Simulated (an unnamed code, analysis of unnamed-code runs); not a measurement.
# Formation energy and levels of the vacancy V_Br in LiBr (Fm-3m)

Charge states of V_Br in LiBr (Fm-3m), set against the band edges. Model: a cell of 54 host atoms with 1 Br taken out.

Main program and level: unnamed code; place-levels on LDA runs: charge-transition levels and formation energies with image-charge correction and potential alignment at the atomic sites.

## Step 1: The starting structure

The cell holds 53 atoms: 27 Li and 26 Br. Cell: a = 11.265 Å, b = 11.265 Å, c = 11.265 Å, α = 60.0°, β = 60.0°, γ = 60.0°. It derives from LiBr (space group Fm-3m). Nearest the centre at fractional (0.500, 0.500, 0.500): Li28 at 2.66 Å, Li32 at 2.66 Å, Li44 at 2.66 Å, Li34 at 2.66 Å, Li50 at 2.66 Å, Li46 at 2.66 Å, Br12 at 3.75 Å, Br16 at 3.75 Å.

As a file:

```xyz
53
Lattice="0.0000 7.9654 7.9654 7.9654 0.0000 7.9654 7.9654 7.9654 0.0000" Properties=species:S:1:pos:R:3 pbc="T T T"
Li    0.0000    0.0000    0.0000
Br    2.6551    2.6551    2.6551
Li    2.6551    2.6551    0.0000
Br    5.3103    5.3103    2.6551
Li    5.3103    5.3103    0.0000
Br    7.9654    7.9654    2.6551
Li    2.6551    0.0000    2.6551
Br    5.3103    2.6551    5.3103
Li    5.3103    2.6551    2.6551
Br    7.9654    5.3103    5.3103
Li    7.9654    5.3103    2.6551
Br   10.6205    7.9654    5.3103
Li    5.3103    0.0000    5.3103
Br    7.9654    2.6551    7.9654
Li    7.9654    2.6551    5.3103
Br   10.6205    5.3103    7.9654
Li   10.6205    5.3103    5.3103
Br   13.2757    7.9654    7.9654
Li    0.0000    2.6551    2.6551
Br    2.6551    5.3103    5.3103
Li    2.6551    5.3103    2.6551
Br    5.3103    7.9654    5.3103
Li    5.3103    7.9654    2.6551
Br    7.9654   10.6205    5.3103
Li    2.6551    2.6551    5.3103
Br    5.3103    5.3103    7.9654
Li    5.3103    5.3103    5.3103
Li    7.9654    7.9654    5.3103
Br   10.6205   10.6205    7.9654
Li    5.3103    2.6551    7.9654
Br    7.9654    5.3103   10.6205
Li    7.9654    5.3103    7.9654
Br   10.6205    7.9654   10.6205
Li   10.6205    7.9654    7.9654
Br   13.2757   10.6205   10.6205
Li    0.0000    5.3103    5.3103
Br    2.6551    7.9654    7.9654
Li    2.6551    7.9654    5.3103
Br    5.3103   10.6205    7.9654
Li    5.3103   10.6205    5.3103
Br    7.9654   13.2757    7.9654
Li    2.6551    5.3103    7.9654
Br    5.3103    7.9654   10.6205
Li    5.3103    7.9654    7.9654
Br    7.9654   10.6205   10.6205
Li    7.9654   10.6205    7.9654
Br   10.6205   13.2757   10.6205
Li    5.3103    5.3103   10.6205
Br    7.9654    7.9654   13.2757
Li    7.9654    7.9654   10.6205
Br   10.6205   10.6205   13.2757
Li   10.6205   10.6205   10.6205
Br   13.2757   13.2757   13.2757
```

Screening for the image-charge correction: ε∞ = 3.56, ε0 = 12.63, from a response run on this crystal (DFPT, PBEsol) at that run's own cell.

The cell's shortest repeat is 11.3 Å.

## Step 2: What was run first

A transition level is the Fermi level at which two charge states cost the same, so each charge needs its own total energy, at its own relaxed structure.

Each atom starts 0.05 Å or so off its site in a random direction: a symmetric start keeps its symmetry, and would miss off-centre moves and Jahn–Teller distortions. Forces are taken at the zone centre alone. The cell holds 1 electron fewer than the neutral one, with a uniform background that keeps it neutral on the whole.

The sampling was tested on the host first: at the k-points planned (1x1x1 Gamma-centred) its energy lies 0.054 eV an atom from the dense-mesh value, so the final energies take a denser sampling.

One of the inputs; charge, spin and start change from state to state.

Input file qp1.relax_smeared/input.yaml:

```yaml
crystal:
  lattice:
    - [0.0, 2.65513697, 2.65513697]
    - [2.65513697, 0.0, 2.65513697]
    - [2.65513697, 2.65513697, 0.0]
  atoms:
    - { symbol: Li, position: [0.0, 0.0, 0.0] }
    - { symbol: Br, position: [0.5, 0.5, 0.5] }
  supercell: [3, 3, 3]
  defects: [{ vacancy: 27 }]
total_charge: 1
basis:
  ecutwfc: 420
  xc_grid: 2
hamiltonian:
  xc: lda
kpoints:
  mp_grid: { grid: [1, 1, 1] }
scf:
  occupations: { method: fermi_dirac, width: 0.01 }
  max_iter: 60
output:
  forces: true
  charged_corrections: { epsilon: 3.56, static_epsilon: 12.63 }
relax:
  f_tol: 0.01
  max_steps: 80
  random_displacement: { amplitude: 0.05, seed: 7 }
checkpoint:
  write: "../qp1.relax_smeared.run"
  compress: false
  write_wavefunctions: true
  write_every: 100000
```

Run with:

```console
dft run input.yaml --threads 4 --pin off --max-ram 7536MiB --backend cpu --events-out ev --progress --plain --runs-dir out
```

Defect states can disperse in a cell of this size, so the energy is taken again at a 2×2×2 shifted mesh, on the relaxed structure.

The run of this state that the levels use, under LDA:

Input file qp1.point/input.yaml:

```yaml
crystal:
  checkpoint: "../qp1.relax_smeared.run"
  host: checkpoint
total_charge: 1
basis:
  ecutwfc: 420
  xc_grid: 2
hamiltonian:
  xc: lda
kpoints:
  mp_grid: { grid: [2, 2, 2], shift: [0.5, 0.5, 0.5] }
scf:
  occupations: { method: fermi_dirac, width: 0.01 }
  max_iter: 60
output:
  forces: true
  eigenvalues: true
  charged_corrections:
    epsilon: 3.56
    static_epsilon: 12.63
    defect_position: [0.5, 0.5, 0.5]
  eigenstates: { localisation: true }
  populations: true
  band_densities: [{ bands: [v1, v1] }, { bands: [c1, c1] }]
  write_density: true
  write_potential: true
  volumetric_format: npy
  elf: true
checkpoint:
  write: "../qp1.point.run"
  compress: false
  write_wavefunctions: false
  write_every: 100000
```

Relaxations under LDA at the zone centre alone; times on 4 threads of Intel Xeon Platinum 8259CL at 2.50GHz (Skylake/Cascade Lake), shared host:

```
charge  moment (μB)  occupations    outcome  steps  largest displacement against the far atoms (Å)  time
    +1            0  fermi-dirac  converged      5                                            0.27  14 s
     0            1  fermi-dirac  converged      4                                            0.02  25 s
```

Single points under LDA at a 2×2×2 shifted mesh; times on 4 threads of Intel Xeon Platinum 8259CL at 2.50GHz (Skylake/Cascade Lake), shared host:

| charge | moment (μB) | occupations | outcome | time |
| --- | --- | --- | --- | --- |
| +1 | 0 | fermi-dirac | converged | 39 s |
| 0 | 1 | fermi-dirac | converged | 97 s |

Distances (Å) from the ideal centre to the nearest atoms after relaxation with LDA:

```csv
charge,moment (μB),1.,2.,3.,4.,5.,6.
0,1,Li 2.66,Li 2.66,Li 2.66,Li 2.66,Li 2.66,Li 2.66
+1,0,Li 2.92,Li 2.92,Li 2.92,Li 2.93,Li 2.93,Li 2.93
```

## Step 3: Placing the levels, LDA

A charged cell interacts with its images and the background, and its potential has another zero than the host's. place-levels removes the first by a point-charge model, screened by the static dielectric constant since the ions have relaxed around the charge, and the second by comparing potentials at atoms far from the defect.

The host is a run of the defect-free crystal in the same cutoffs, grids and k-points, so that basis and sampling errors cancel in part in the differences. Its band edges come from a run of the primitive cell that searches the zone for them. Chemical potentials are energies per atom of Br (solid Br2 (Cmce)), run with the same functional and cutoff.

Input file levels.point.yaml:

```yaml
host:
  run: host.point.run
  levels_from: { run: edges.point.run }
states: [qp1.point.run, q0_M1.point.run]
geometry_from:
  qp1.point.run: qp1.relax_smeared.run
  q0_M1.point.run: q0_M1.relax_smeared.run
chemical_potentials:
  Br:
    energy: -2693.842563
    dataset: "<sha256 of the dataset>"
epsilon: 3.56
static_epsilon: 12.63
vertical:
  - { from: qp1.point.run, to: qp1.point_neutral.run }
```

Run with:

```console
dft place-levels levels.point.yaml -- --threads 4 --pin off --max-ram 7536MiB
```

Numbers of over 12 decimals in the logs are rounded to 6 here.

The log of the run:

```text
(+1/0) 3.885 eV above the valence edge, 1.255 eV under the conduction edge
formation energy of charge +1: +0.291 eV with the Fermi level at the valence edge
formation energy of charge 0: +4.176 eV with the Fermi level at the valence edge
vertical +1 to 0: no energy, since no alignment is typed
  the change from vertical[0].from (qp1.point.run) to vertical[0].to (qp1.point_neutral.run): by its potential at epsilon 3.56 it stands at 0.499 0.501 0.500, with an rms radius of about 1.3 Å (0.8 0.8 0.8 Å across the planes of the cell's vectors); [...]
  edges by lda of host.levels_from (edges.point.run), its mesh sampled to repeats of 33.79 Å (the valence edge +0.031 eV and the conduction edge -0.286 eV from those of the host's own run), gap 5.139 eV; the host is sampled to repeats of 22.53 Å
  the defect's cells are sampled to repeats of 22.53 Å, like sampling
  charge +1: -75572.9154 eV with its correction of -0.093 eV, at epsilon 12.63, aligned at sites: -0.2575 eV, mean over 21 atomic sites at or beyond 5.63 Å from the defect at [0.5000, 0.5000, 0.5000], with +0.000000 for the charge's moments and without [...]
  charge 0: +0.000 eV for its dipole among its images, +0.000 omitted
  of states[0] (qp1.point.run): its alignment with the host at atomic sites is doubtful: the cell is too small to show whether the defect's potential has decayed: take a larger one
  of states[1] (q0_M1.point.run): its alignment with the host at atomic sites is doubtful: the cell is too small to show whether the defect's potential has decayed: take a larger one
```

It took 0.32 s on 4 threads of Intel Xeon Platinum 8259CL at 2.50GHz (Skylake/Cascade Lake), shared host.

Levels between the charges placed, in eV above the valence top:

```csv
,gap (eV),(+1/0)
LDA,5.14,3.88
```

Corrections by state:

```
charge  moment (μB)  image terms and alignment (eV)  band filling (eV)  ε used  over the lowest of its charge, as the program ranks them, band filling apart (eV)
    +1          0.0                          -0.093                  -   12.63                                                                              0.000
     0          1.0                           0.000                  -       -                                                                              0.000
```

The charged structures listed were also run neutral, and place-levels reads from each pair, by the potential or the spins, how wide the charge is by which they differ; that can be the carrier of either run.

```
charge  rms radius (Å)  spread where it is widest against the cell (Å)  wide from (Å)  reading
    +1             1.3                                            0.75           1.59   narrow
```

The neutral runs of these pairs need not share the spin of the lowest neutral state, and very wide values only mean spread over the cell.

From the program's caveats on the states, each cut to its opening words:

- charge +1, 0 (1 μB): its alignment with the host at atomic sites is doubtful: the cell is too small to show whether the defect's potential has decayed: take a larger one

The host's formation energy from the elements is -1.598 eV per atom; it sets how far the chemical potentials can move.

Limit set by the element alone; other compounds of these elements are not counted. Chemical potentials from the elements' reference states: Br 0.00 eV, Li -3.20 eV. Formation energies (Br-rich), with the Fermi level at the valence top and at the conduction bottom (gap 5.14 eV):

```
charge  at valence top (eV)  at conduction bottom (eV)  correction included (eV)
    +1                 0.29                       5.43                     -0.09
     0                 4.18                       4.18                      0.00
```

```json
{"Fermi level (eV)": "0.00", "lowest formation energy (eV)": "0.29"}
{"Fermi level (eV)": "0.47", "lowest formation energy (eV)": "0.76"}
{"Fermi level (eV)": "0.93", "lowest formation energy (eV)": "1.22"}
{"Fermi level (eV)": "1.40", "lowest formation energy (eV)": "1.69"}
{"Fermi level (eV)": "1.87", "lowest formation energy (eV)": "2.16"}
{"Fermi level (eV)": "2.33", "lowest formation energy (eV)": "2.63"}
{"Fermi level (eV)": "2.81", "lowest formation energy (eV)": "3.10"}
{"Fermi level (eV)": "3.27", "lowest formation energy (eV)": "3.56"}
{"Fermi level (eV)": "3.74", "lowest formation energy (eV)": "4.03"}
{"Fermi level (eV)": "4.21", "lowest formation energy (eV)": "4.18"}
{"Fermi level (eV)": "4.67", "lowest formation energy (eV)": "4.18"}
{"Fermi level (eV)": "5.14", "lowest formation energy (eV)": "4.18"}
```

Limit set by the element alone; other compounds of these elements are not counted. Chemical potentials from the elements' reference states: Li 0.00 eV, Br -3.20 eV. Formation energy by charge state (Li-rich; gap 5.14 eV):

| charge | at valence top (eV) | at conduction bottom (eV) | correction included (eV) |
| --- | --- | --- | --- |
| +1 | -2.90 | 2.24 | -0.09 |
| 0 | 0.98 | 0.98 | 0.00 |

Fermi level (eV), lowest formation energy (eV) and a bar from the least value:
```
     0.00      -2.90 
     0.47      -2.44 ####
     0.93      -1.97 #######
     1.40      -1.50 ###########
     1.87      -1.04 ##############
     2.33      -0.57 ##################
     2.81      -0.10 ######################
     3.27       0.37 #########################
     3.74       0.83 #############################
     4.21       0.98 ##############################
     4.67       0.98 ##############################
     5.14       0.98 ##############################
```

## Step 4: What came out

- gap of the host: 5.14 eV (LDA)
- level (plus 1/0): 3.88 eV above the valence top
- lowest of the charges placed, just above the valence top (0.02 eV): +1
- lowest of the charges placed, just below the conduction bottom (0.02 eV): 0
- lowest formation energy at mid-gap of the charges run, Br-rich: 2.86 eV
- lowest formation energy at mid-gap of the charges run, Li-rich: -0.33 eV

What this shows: Of the charges placed (0 and +1), the lowest changes at 3.88 eV (+1/0) above the valence top, in a gap of 5.14 eV. Charges above +1 and below 0 were not placed, so these runs say nothing of levels that involve them. States placed: +1 at 0 μB; 0 at 1 μB. Other spin states or structures, where not listed, weren't placed. The program doubts the alignment of potentials for at least one state, a sign that the cell is small. What this leaves open: LDA makes the gap too small and tends to spread out bound carriers.

[Logs are printed without paths, hosts, clocks, repeated set-up lines and the standing remarks that a program may print on its own settings, such as how far it seeks lower states.]

[Hosts, paths, dates, database ids (printed as entryN), source tags and the programs' standing remarks are cut or masked in the printed files.]

[Where a table of states has a column of steps, it counts the stored structures, which are thinned; the runs took as many ionic steps or more.]

[A defect's name tells the site on which it was built; relaxed atoms can leave that site.]

[For some hosts the program warned that the k-mesh of the response run may be too coarse for force constants and the static dielectric constant; such warnings are not shown here.]
